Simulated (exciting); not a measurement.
# C K-edge absorption of KCdCO3F, all-electron BSE, part 2 of 3

How far do the exchange and direct terms reshape the C K edge of KCdCO3F?

exciting sodium; X-ray absorption, core-level Bethe-Salpeter equation, exchange and statically screened direct term, Tamm-Dancoff, all-electron LAPW+lo PBEsol.

So far: Set-up; Ground state; A richer basis for the empty states.

## 4. Screening, kernels and BSE for C atom 7

The absorber has 3 O at 1.25 Å (trigonal planar, site symmetry -6m2).

Contents of input.xml:

```
<input>
  <title>KCdCO3F</title>
  <structure speciespath="." autormt="false" epslat="1.0e-5">
    <crystal>
      <basevect>9.6988303603 0.0000000000 0.0000000000</basevect>
      <basevect>-4.8494151801 8.3994334790 0.0000000000</basevect>
      <basevect>0.0000000000 0.0000000000 8.3760220733</basevect>
    </crystal>
    <species speciesfile="Cd.xml" rmt="1.664">
      <atom coord="0.6666666667 0.3333333333 0.5000000000"/>
    </species>
    <species speciesfile="K.xml" rmt="1.741">
      <atom coord="0.0000000000 0.0000000000 0.0000000000"/>
    </species>
    <species speciesfile="F.xml" rmt="1.664">
      <atom coord="0.6666666667 0.3333333333 0.0000000000"/>
    </species>
    <species speciesfile="O.xml" rmt="1.147">
      <atom coord="0.6150000000 0.8075000000 0.5000000000"/>
      <atom coord="0.1925000000 0.8075000000 0.5000000000"/>
      <atom coord="0.1925000000 0.3850000000 0.5000000000"/>
    </species>
    <species speciesfile="C.xml" rmt="1.147">
      <atom coord="0.3333333333 0.6666666667 0.5000000000"/>
    </species>
  </structure>
  <groundstate do="skip" xctype="GGA_PBE_SOL" ngridk="3 3 3" rgkmax="6.5" gmaxvr="15" nempty="8" swidth="0.001" maxscl="100" epsengy="1e-5"/>
  <xs xstype="BSE" ngridk="3 3 3" ngridq="3 3 3" vkloff="0.097 0.273 0.493" rgkmax="6.5" nempty="44" gqmax="3" lmaxapwwf="5" lmaxemat="2" broad="0.01654" tevout="true">
    <energywindow intv="9.373 10.990" points="439"/>
    <screening screentype="full" nempty="70"/>
    <BSE xas="true" xasspecies="5" xasatom="1" xasedge="K" bsetype="singlet" nstlxas="1 40"/>
    <qpointset>
      <qpoint>0 0 0</qpoint>
    </qpointset>
    <plan>
      <doonly task="xsgeneigvec"/>
      <doonly task="writepmatxs"/>
      <doonly task="scrgeneigvec"/>
      <doonly task="scrwritepmat"/>
      <doonly task="screen"/>
      <doonly task="scrcoulint"/>
      <doonly task="exccoulint"/>
    </plan>
  </xs>
</input>
```

Contents of input.xml for the last start (plan only):

```
  <plan>
    <doonly task="bse"/>
  </plan>
```

Started as:

```sh
> OMP_NUM_THREADS=1 mpirun -n 4 exciting
> OMP_NUM_THREADS=4 exciting
```

Numbers of over 12 decimals in the logs are rounded to 6 here.

Log:

```text
| EXCITING SODIUM started for task xsgeneigvec ( 301)                          =
One-shot GS runs for BSE calculations
One-shot GS runs for k+qmt/2 grids
Info(xsgeneigvec): Generating eigenvectors for Q-point      1
Info(xsgeneigvec): Generation of eigenvectors finished
| EXCITING SODIUM started for task writepmatxs ( 320)                          =
Info(writepmatxs): Momentum matrix elements finished
| EXCITING SODIUM started for task scrgeneigvec ( 401)                         =
One-shot GS runs for BSE calculations
One-shot GS runs for k+qmt/2 grids
Info(xsgeneigvec): Generating eigenvectors for Q-point      1
Using screening GS parameters.
Info(xsgeneigvec): Generation of eigenvectors finished
| EXCITING SODIUM started for task scrwritepmat ( 420)                         =
Info(writepmatxs): Momentum matrix elements finished
Info(scrwritepmat): Momentum matrix elements for screening finished
| EXCITING SODIUM started for task screen ( 430)                               =
Info(screenlauncher): Calculating screening for unshifted q-grid.
Info(screenlauncher): Number of q points:       8
Info(screenlauncher): lowest (partially)  unoccupied state:     29
Info(screenlauncher): highest (partially) occupied state  :     28
Info(screenlauncher): number of occupied states considered:   28
Info(screenlauncher): number of unoccupied states considered:   71
Info(screenlauncher): Starting loop over q-points
Info(screenlauncher): Screening for unshifted q-grid finished
Info(screenlauncher): Screening finished
| EXCITING SODIUM started for task scrcoulint ( 440)                           =
Info(scrcoulintlauncher): Setting up screened Coulomb interaction matrix W.
Info(scrcoulintlauncher): Using momentum transfer vectors from list :   1 to  1
Info(scrcoulintlauncher): Calculating screened Coulomb interaction matrix W
Info(scrcoulintlauncher): Momentum transfer list index: iqmt=  1
Info(scrcoulintlauncher): Momentum transfer: vqmtl=   0.000   0.000   0.000
Info(scrcoulintlauncher): Calculating RR block of W
Info(scrcoulint): Inspecting occupations...
Info(setranges_modxs): Number of non-reduced k-points:       27
Info(setranges_modxs): Number of states considered:       73
Info(setranges_modxs): Number of (partially) occupied states:        2
Info(setranges_modxs): Highest (partially) occupied states:       28
Info(setranges_modxs): Number of (partially) unoccupied states:       45
Info(setranges_modxs): Lowest (partially) unoccupied states:       29
Info(scrcoulint): Selecting transitions...
Info(select_transitions): Inspecting transitions in the  band interval:
  lowest occupied state:   1
  highest occupied state:   2
  lowest unoccupied state:  29
  highest unoccupied state:  68
  Opening gap with a scissor of:      0.000/H      0.000/eV
Info(select_transitions): Number of participating transitions:    2160
Info(scrcoulint): Size of file SCCLI will be about     0.036049 GB
Info(scrcoulint): Using q-grid
Info(scrcoulint): Number of reduced q-points:      8
Info(scrcoulint): Number of non-reduced q-points:     27
Info(scrcoulint): Calculating W(G1,G2,qr) fourier coefficients
Info(scrcoulint): Calculating W matrix elements
Info(scrcoulintlauncher): Screened coulomb interaction finished for iqmt=   1
| EXCITING SODIUM started for task exccoulint ( 441)                           =
Info(exccoulintlauncher): Setting up exchange interaction matrix V.
Info(exccoulintlauncher): Using momentum transfer vectors from list :   1 to  1
Info(exccoulintlauncher):Calculating exchange interaction matrix V
Info(exccoulintlauncher): Momentum transfer list index: iqmt=  1
Info(exccoulintlauncher): Momentum transfer: vqmtl=   0.000   0.000   0.000
Info(exccoulintlauncher): Calculating RR block of V
Info(exccoulint): Inspecting occupations...
Info(setranges_modxs): Number of non-reduced k-points:       27
Info(setranges_modxs): Number of states considered:       73
Info(setranges_modxs): Number of (partially) occupied states:        2
Info(setranges_modxs): Highest (partially) occupied states:       28
Info(setranges_modxs): Number of (partially) unoccupied states:       45
Info(setranges_modxs): Lowest (partially) unoccupied states:       29
Info(exccoulint): Selecting transitions...
Info(select_transitions): Inspecting transitions in the  band interval:
  lowest occupied state:   1
  highest occupied state:   2
  lowest unoccupied state:  29
  highest unoccupied state:  68
  Opening gap with a scissor of:      0.000/H      0.000/eV
Info(select_transitions): Number of participating transitions:    2160
Info(exccoulint): Size of file EXCLI will be about     0.036049 GB
Info(exccoulint): Generating plane wave matrix elements for momentum transfer iqmt=   1
  Timing (in seconds)	   :     386.375
Info(exccoulint): Generating V matrix elements
Info(exccoulint): Zeroing Coulomb potential at G+qmt index:  1
Info(exccoulintlauncher): Exchange interaction finished for iqmt=   1
| EXCITING SODIUM started for task bse ( 445)                                  =
Info(bselauncher): Init time:    1.326972
Info(bselauncher): Setting up and diagonalizing BSE Hamiltonian.
Info(bselauncher): Using momentum transfer vectors from list :   1 to  1
Info(bselauncher): Distributing qmt-points over   1 processes.
Info(bselauncher): BSE type: singlet
Info(bselauncher): Momentum transfer list index: iqmt=  1
Info(bselauncher): Momentum transfer: vqmtl=   0.000   0.000   0.000
Info(bse): Inspecting occupations...
Info(setranges_modxs): Number of non-reduced k-points:       27
Info(setranges_modxs): Number of states considered:       73
Info(setranges_modxs): Number of (partially) occupied states:        2
Info(setranges_modxs): Highest (partially) occupied states:       28
Info(setranges_modxs): Number of (partially) unoccupied states:       45
Info(setranges_modxs): Lowest (partially) unoccupied states:       29
Info(select_transitions): Inspecting transitions in the  band interval:
  lowest occupied state:   1
  highest occupied state:   2
  lowest unoccupied state:  29
  highest unoccupied state:  68
  Opening gap with a scissor of:      0.000/H      0.000/eV
Info(select_transitions): Number of participating transitions:    2160
Info(bse): Selecting transitions...
Info(bse):bsegap (eV):   267.644226
Info(bse): Assembling BSE matrix
  RR/RA blocks of global BSE-Hamiltonian:
  Size of the Hamiltonian:    2160
  Number of k-points:      27
  Distributing matrix to   1 processes
  Local matrix shape   2160 x  2160
Info(bse): max local RAM needed for BSE matrices ~     0.069523 GB
Info(setup_bse_block): Setting up RR part of hamiltonian
Info(setup_bse_block): Singlet spin state
Info(bse): Diagonalizing RR Hamiltonian (TDA)
Info(bse): Invoking Lapack routine ZHEEVR
      2160 eigen solutions found in the interval:
         i1=       1 i2=    2160
Info(bse): Writing excition energies and oscillator strengths to text file.
Info(makespectrum_dist): Making spectrum using formula for coupling with time reversed AR basis.
Info(makespectrum_dist): Using formalism for vanishing momentum transfer.
Info(writederived): Writing quantities derived from the macroscopic dielectric function.
Info(bselauncher): Spectrum finished for iqmt=  1
Info(bselauncher): All done for BSE type singlet
```

Wall time 19 min (4 MPI ranks of Arm Neoverse V1, shared host).

Wall time by task: xsgeneigvec 93 s, writepmatxs 7.7 s, scrgeneigvec 93 s, scrwritepmat 11 s, screen 3.4 min, scrcoulint 5 min, exccoulint 6.5 min, bse 6.8 s.

The C K spectrum of C atom 7 (energy from the Kohn–Sham onset, core level to the lowest empty state found on the meshes used, 267.04 eV; the ground-state mesh sets it, and the shifted mesh has its lowest transition 0.60 eV above it; Im ε scaled to the maximum of the singlet run; cut below the end of the band set):

```csv
E (eV),isotropic,ε ⊥ c,ε ∥ c
-5.0,0.02,0.00,0.06
-4.5,0.03,0.00,0.09
-4.0,0.05,0.00,0.13
-3.5,0.07,0.01,0.21
-3.0,0.14,0.01,0.41
-2.5,0.34,0.01,1.02
-2.0,0.92,0.01,2.74
-1.5,0.60,0.01,1.78
-1.0,0.22,0.01,0.63
-0.5,0.11,0.01,0.30
0.0,0.07,0.02,0.17
0.5,0.05,0.02,0.11
1.0,0.04,0.02,0.07
1.5,0.03,0.02,0.06
2.0,0.03,0.03,0.04
2.5,0.04,0.04,0.04
3.0,0.04,0.05,0.04
3.5,0.07,0.08,0.04
4.0,0.09,0.12,0.04
4.5,0.14,0.19,0.03
5.0,0.27,0.38,0.04
5.5,0.25,0.35,0.04
6.0,0.20,0.29,0.03
6.5,0.26,0.38,0.03
7.0,0.26,0.38,0.02
7.5,0.25,0.37,0.02
8.0,0.35,0.52,0.03
8.5,0.63,0.92,0.03
9.0,0.91,1.34,0.04
9.5,0.64,0.95,0.04
10.0,0.41,0.59,0.04
10.5,0.31,0.44,0.06
11.0,0.26,0.35,0.07
11.5,0.16,0.20,0.06
12.0,0.11,0.13,0.07
12.5,0.11,0.11,0.09
13.0,0.13,0.14,0.11
13.5,0.16,0.18,0.11
14.0,0.16,0.18,0.12
14.5,0.12,0.12,0.12
15.0,0.09,0.08,0.10
15.5,0.07,0.07,0.08
16.0,0.06,0.06,0.06
16.5,0.05,0.06,0.04
17.0,0.04,0.04,0.03
17.5,0.04,0.05,0.03
18.0,0.05,0.07,0.02
18.5,0.06,0.08,0.02
19.0,0.06,0.07,0.02
19.5,0.05,0.07,0.02
20.0,0.05,0.06,0.03
20.5,0.05,0.05,0.03
21.0,0.04,0.04,0.03
21.5,0.04,0.04,0.04
22.0,0.04,0.04,0.04
```

Maxima (height): -1.9 eV (1.00), 5.1 eV (0.28), 6.8 eV (0.28), 9.1 eV (0.91) and 13.9 eV (0.17).

The Hamiltonian has 2160 rows. The lowest groups of eigenvalues and the brightest ones, on the scale above (the program counts from the shifted mesh's onset, 0.60 eV higher). Core spinors bring spin-forbidden partners, so dark means forbidden by spin or by symmetry, and the shifted mesh splits states that symmetry would keep together:

```csv
energy (eV),states within 10 meV,relative strength
-2.214,1,dark
-1.871,1,1.00
-0.613,2,dark
-0.185,2,0.0020
-0.034,2,4.7e-4
0.216,2,0.0014
4.953,1,0.058
6.797,1,0.071
8.700,1,0.082
8.961,4,0.086
9.042,3,0.17
9.197,3,0.083
```

## 5. Independent particles

Edit input.xml of step 4 so:

```diff
@@ -30,3 +30,3 @@
     <screening screentype="full" nempty="70"/>
-    <BSE xas="true" xasspecies="5" xasatom="1" xasedge="K" bsetype="singlet" nstlxas="1 40"/>
+    <BSE xas="true" xasspecies="5" xasatom="1" xasedge="K" bsetype="IP" nstlxas="1 40"/>
     <qpointset>
@@ -35,9 +35,3 @@
     <plan>
-      <doonly task="xsgeneigvec"/>
-      <doonly task="writepmatxs"/>
-      <doonly task="scrgeneigvec"/>
-      <doonly task="scrwritepmat"/>
-      <doonly task="screen"/>
-      <doonly task="scrcoulint"/>
-      <doonly task="exccoulint"/>
+      <doonly task="bse"/>
     </plan>
```

Started as:

```sh
> OMP_NUM_THREADS=4 exciting
```

Log:

```text
| EXCITING SODIUM started for task bse ( 445)                                  =
Info(bselauncher): Init time:    1.323529
Info(bselauncher): Setting up and diagonalizing BSE Hamiltonian.
Info(bselauncher): Using momentum transfer vectors from list :   1 to  1
Info(bselauncher): Distributing qmt-points over   1 processes.
Info(bselauncher): BSE type: IP
Info(bselauncher): Momentum transfer list index: iqmt=  1
Info(bselauncher): Momentum transfer: vqmtl=   0.000   0.000   0.000
Info(bse): Inspecting occupations...
Info(setranges_modxs): Number of non-reduced k-points:       27
[...]
highest unoccupied state:  68
  Opening gap with a scissor of:      0.000/H      0.000/eV
Info(select_transitions): Number of participating transitions:    2160
Info(bse): Selecting transitions...
Info(bse):bsegap (eV):   267.644226
Info(bse): IP requested, nothing much to do
Info(bse): Writing excition energies and oscillator strengths to text file.
Info(makespectrum_dist): Making spectrum using formula for coupling with time reversed AR basis.
Info(makespectrum_dist): Using formalism for vanishing momentum transfer.
Info(writederived): Writing quantities derived from the macroscopic dielectric function.
Info(bselauncher): Spectrum finished for iqmt=  1
Info(bselauncher): All done for BSE type IP
```

Run time: 3 s. Hardware: 4 threads.

Maxima (height): 4.7 eV (0.67), 14.8 eV (0.34), 16.7 eV (0.81) and 21.4 eV (0.23). Against the singlet run the r.m.s. difference is 116 %. Moving the earlier curve by +7.0 eV leaves 48 %. The highest maximum lies at 16.7 eV (0.81), against -1.9 eV (1.00).

## 6. Exchange alone

Edit input.xml of step 5 so:

```diff
@@ -30,3 +30,3 @@
     <screening screentype="full" nempty="70"/>
-    <BSE xas="true" xasspecies="5" xasatom="1" xasedge="K" bsetype="IP" nstlxas="1 40"/>
+    <BSE xas="true" xasspecies="5" xasatom="1" xasedge="K" bsetype="RPA" nstlxas="1 40"/>
     <qpointset>
```

Started as:

```sh
> OMP_NUM_THREADS=4 exciting
```

Log:

```text
| EXCITING SODIUM started for task bse ( 445)                                  =
Info(bselauncher): Init time:    1.327965
Info(bselauncher): Setting up and diagonalizing BSE Hamiltonian.
Info(bselauncher): Using momentum transfer vectors from list :   1 to  1
Info(bselauncher): Distributing qmt-points over   1 processes.
Info(bselauncher): BSE type: RPA
Info(bselauncher): Momentum transfer list index: iqmt=  1
Info(bselauncher): Momentum transfer: vqmtl=   0.000   0.000   0.000
Info(bse): Inspecting occupations...
Info(setranges_modxs): Number of non-reduced k-points:       27
[...]
Info(setup_bse_block): Setting up RR part of hamiltonian
Info(setup_bse_block): Using RPA approximation
Info(bse): Diagonalizing RR Hamiltonian (TDA)
Info(bse): Invoking Lapack routine ZHEEVR
      2160 eigen solutions found in the interval:
         i1=       1 i2=    2160
Info(bse): Writing excition energies and oscillator strengths to text file.
Info(makespectrum_dist): Making spectrum using formula for coupling with time reversed AR basis.
Info(makespectrum_dist): Using formalism for vanishing momentum transfer.
Info(writederived): Writing quantities derived from the macroscopic dielectric function.
Info(bselauncher): Spectrum finished for iqmt=  1
Info(bselauncher): All done for BSE type RPA
```

It took 7.5 s on 4 threads.

Maxima (height): 5.0 eV (0.65), 14.8 eV (0.28), 16.9 eV (0.76) and 21.4 eV (0.27). Against the independent-particle run the r.m.s. difference is 22 %. Moving the earlier curve by +0.3 eV leaves 8 %. The highest maximum lies at 16.9 eV (0.76), against 16.7 eV (0.81).

## 7. Local-field cutoff

Changed against the first singlet run: cutoff of the kernels (bohr⁻¹) from 3 to 1.5.

Edit input.xml of step 6 so:

```diff
@@ -27,6 +27,6 @@
   <groundstate do="skip" xctype="GGA_PBE_SOL" ngridk="3 3 3" rgkmax="6.5" gmaxvr="15" nempty="8" swidth="0.001" maxscl="100" epsengy="1e-5"/>
-  <xs xstype="BSE" ngridk="3 3 3" ngridq="3 3 3" vkloff="0.097 0.273 0.493" rgkmax="6.5" nempty="44" gqmax="3" lmaxapwwf="5" lmaxemat="2" broad="0.01654" tevout="true">
+  <xs xstype="BSE" ngridk="3 3 3" ngridq="3 3 3" vkloff="0.097 0.273 0.493" rgkmax="6.5" nempty="44" gqmax="1.5" lmaxapwwf="5" lmaxemat="2" broad="0.01654" tevout="true">
     <energywindow intv="9.373 10.990" points="439"/>
     <screening screentype="full" nempty="70"/>
-    <BSE xas="true" xasspecies="5" xasatom="1" xasedge="K" bsetype="RPA" nstlxas="1 40"/>
+    <BSE xas="true" xasspecies="5" xasatom="1" xasedge="K" bsetype="singlet" nstlxas="1 40"/>
     <qpointset>
@@ -35,3 +35,6 @@
     <plan>
-      <doonly task="bse"/>
+      <doonly task="xsgeneigvec"/>
+      <doonly task="screen"/>
+      <doonly task="scrcoulint"/>
+      <doonly task="exccoulint"/>
     </plan>
```

Contents of input.xml for the last start (plan only):

```
  <plan>
    <doonly task="bse"/>
  </plan>
```

Started as:

```sh
> OMP_NUM_THREADS=1 mpirun -n 4 exciting
> OMP_NUM_THREADS=4 exciting
```

Log:

```text
| EXCITING SODIUM started for task xsgeneigvec ( 301)                          =
One-shot GS runs for BSE calculations
One-shot GS runs for k+qmt/2 grids
Info(xsgeneigvec): Generating eigenvectors for Q-point      1
Info(xsgeneigvec): Generation of eigenvectors finished
| EXCITING SODIUM started for task screen ( 430)                               =
Info(screenlauncher): Calculating screening for unshifted q-grid.
Info(screenlauncher): Number of q points:       8
Info(screenlauncher): lowest (partially)  unoccupied state:     29
[...]
Info(setup_bse_block): Setting up RR part of hamiltonian
Info(setup_bse_block): Singlet spin state
Info(bse): Diagonalizing RR Hamiltonian (TDA)
Info(bse): Invoking Lapack routine ZHEEVR
      2160 eigen solutions found in the interval:
         i1=       1 i2=    2160
Info(bse): Writing excition energies and oscillator strengths to text file.
Info(makespectrum_dist): Making spectrum using formula for coupling with time reversed AR basis.
Info(makespectrum_dist): Using formalism for vanishing momentum transfer.
Info(writederived): Writing quantities derived from the macroscopic dielectric function.
Info(bselauncher): Spectrum finished for iqmt=  1
Info(bselauncher): All done for BSE type singlet
```

The job ended after 7.5 min (4 MPI ranks).

These settings are cheaper. The spectrum differs from the singlet run by 80 % r.m.s. Moving the earlier curve by +1.1 eV leaves 21 %. The highest maximum lies at -0.8 eV (0.92), against -1.9 eV (1.00). The first bright state moves from -1.87 to -0.81 eV. The kernels miss the short-range part of the Coulomb interaction, its components above their cutoff.

```
E (eV)  first run  this run
  -5.0       0.02      0.01
  -4.0       0.05      0.02
  -3.0       0.14      0.04
  -2.0       0.92      0.12
  -1.0       0.22      0.79
   0.0       0.07      0.24
   1.0       0.04      0.07
   2.0       0.03      0.04
   3.0       0.04      0.04
   4.0       0.09      0.06
   5.0       0.27      0.12
   6.0       0.20      0.12
   7.0       0.26      0.15
   8.0       0.35      0.15
   9.0       0.91      0.34
  10.0       0.41      0.75
  11.0       0.26      0.59
  12.0       0.11      0.21
  13.0       0.13      0.18
  14.0       0.16      0.27
  15.0       0.09      0.16
  16.0       0.06      0.10
  17.0       0.04      0.06
  18.0       0.05      0.07
  19.0       0.06      0.08
  20.0       0.05      0.07
  21.0       0.04      0.06
  22.0       0.04      0.05
```

[end of part 2 of 3]

[Banner, clock and machine lines of the logs are left out without a mark of their own.]

[Logs are printed without paths, hosts, clocks, repeated set-up lines and the standing remarks that a program may print on its own settings, such as how far it seeks lower states.]

[Hosts, paths, dates, database ids (printed as entryN), source tags and the programs' standing remarks are cut or masked in the printed files.]
